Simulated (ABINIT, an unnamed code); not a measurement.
Two runs on Rb3Sb (Fm-3m).

```xyz
4
Lattice="0.0000 4.4316 4.4316 4.4316 0.0000 4.4316 4.4316 4.4316 0.0000" Properties=species:S:1:pos:R:3 pbc="T T T"
Rb    0.0000    0.0000    0.0000
Rb    6.6474    6.6474    6.6474
Rb    2.2158    2.2158    2.2158
Sb    4.4316    4.4316    4.4316
```

The cell and positions are those that the Materials Project relaxed with its own functionals (PBE, PBE+U or r2SCAN), kept fixed. Spin-orbit coupling is left out unless a run names it.

The first (ABINIT, G0W0 on LDA, norm-conserving files, 2×2×2 mesh, 140 bands, screening to 114.3 eV, Godby-Needs plasmon pole) moved the gap on the mesh from 0.27 eV to 0.90 eV.

Q: What gap does the second give (ABINIT, G0W0 on LDA, norm-conserving files, 2×2×2 mesh, 140 bands, screening to 114.3 eV, Hybertsen-Louie plasmon pole)?

0.93 eV, that is +0.03 eV from the first. These two treatments agree here; that need not hold for other pole counts or grids.

In the G0W0 run levels were corrected at 2 k points alone, so a gap called «on the mesh» is the least over those, and an edge elsewhere would be missed.

The 2×2×2 mesh is coarse for this cell, which bears on the long-range parts of exchange and screening.

Measured cost of this study's runs, whether or not they are used above (ABINIT, LDA, Rb3Sb, 4 atoms, cutoff 40 Ha), on shared hosts:

| run | k-mesh | bands | screening cutoff | frequencies | hardware | runs | wall time |
| --- | --- | --- | --- | --- | --- | --- | --- |
| SCF | 4×4×4 | – | – | – | 4 MPI ranks of Intel Xeon Platinum 8259CL at 2.50GHz (Skylake/Cascade Lake) | 1 | 80 s |
| states at fixed density | 2×2×2 | 337 | – | – | 3 MPI ranks of Intel Xeon Platinum 8259CL at 2.50GHz (Skylake/Cascade Lake) | 1 | 9 min |
| screening | 2×2×2 | 140 | 4.2 Ha | plasmon pole | 4 MPI ranks of Intel Xeon Platinum 8259CL at 2.50GHz (Skylake/Cascade Lake) | 1 | 49 s |
| G0W0 self-energy | 2×2×2 | 140 | 4.2 Ha | plasmon pole | 4 MPI ranks of Intel Xeon Platinum 8259CL at 2.50GHz (Skylake/Cascade Lake) | 2 | 30 s each |

Each time is that of one step. Some steps read the files of earlier runs, which need not all be listed here.

[Paths, hosts, dates, memory and timing lines, banners, echoed tables and standing remarks are left out of the program output.]

[Logs are printed without paths, hosts, clocks, repeated set-up lines and the standing remarks that a program may print on its own settings, such as how far it seeks lower states.]

[Runs of the session that timed out or met a known fault of the program may be left out.]

[Hosts, paths, dates, database ids (printed as entryN), source tags and the programs' standing remarks are cut or masked in the printed files.]

[G0W0 gaps are taken among the corrected bands and points alone; a level outside them can change the order at an edge.]

[Where the unnamed code stands beside ABINIT at settings called matched, ABINIT's density can come from a denser mesh and the files from another edition; pairs whose starting gaps differed by over 0.03 eV were left out, so agreement reads better than it is.]
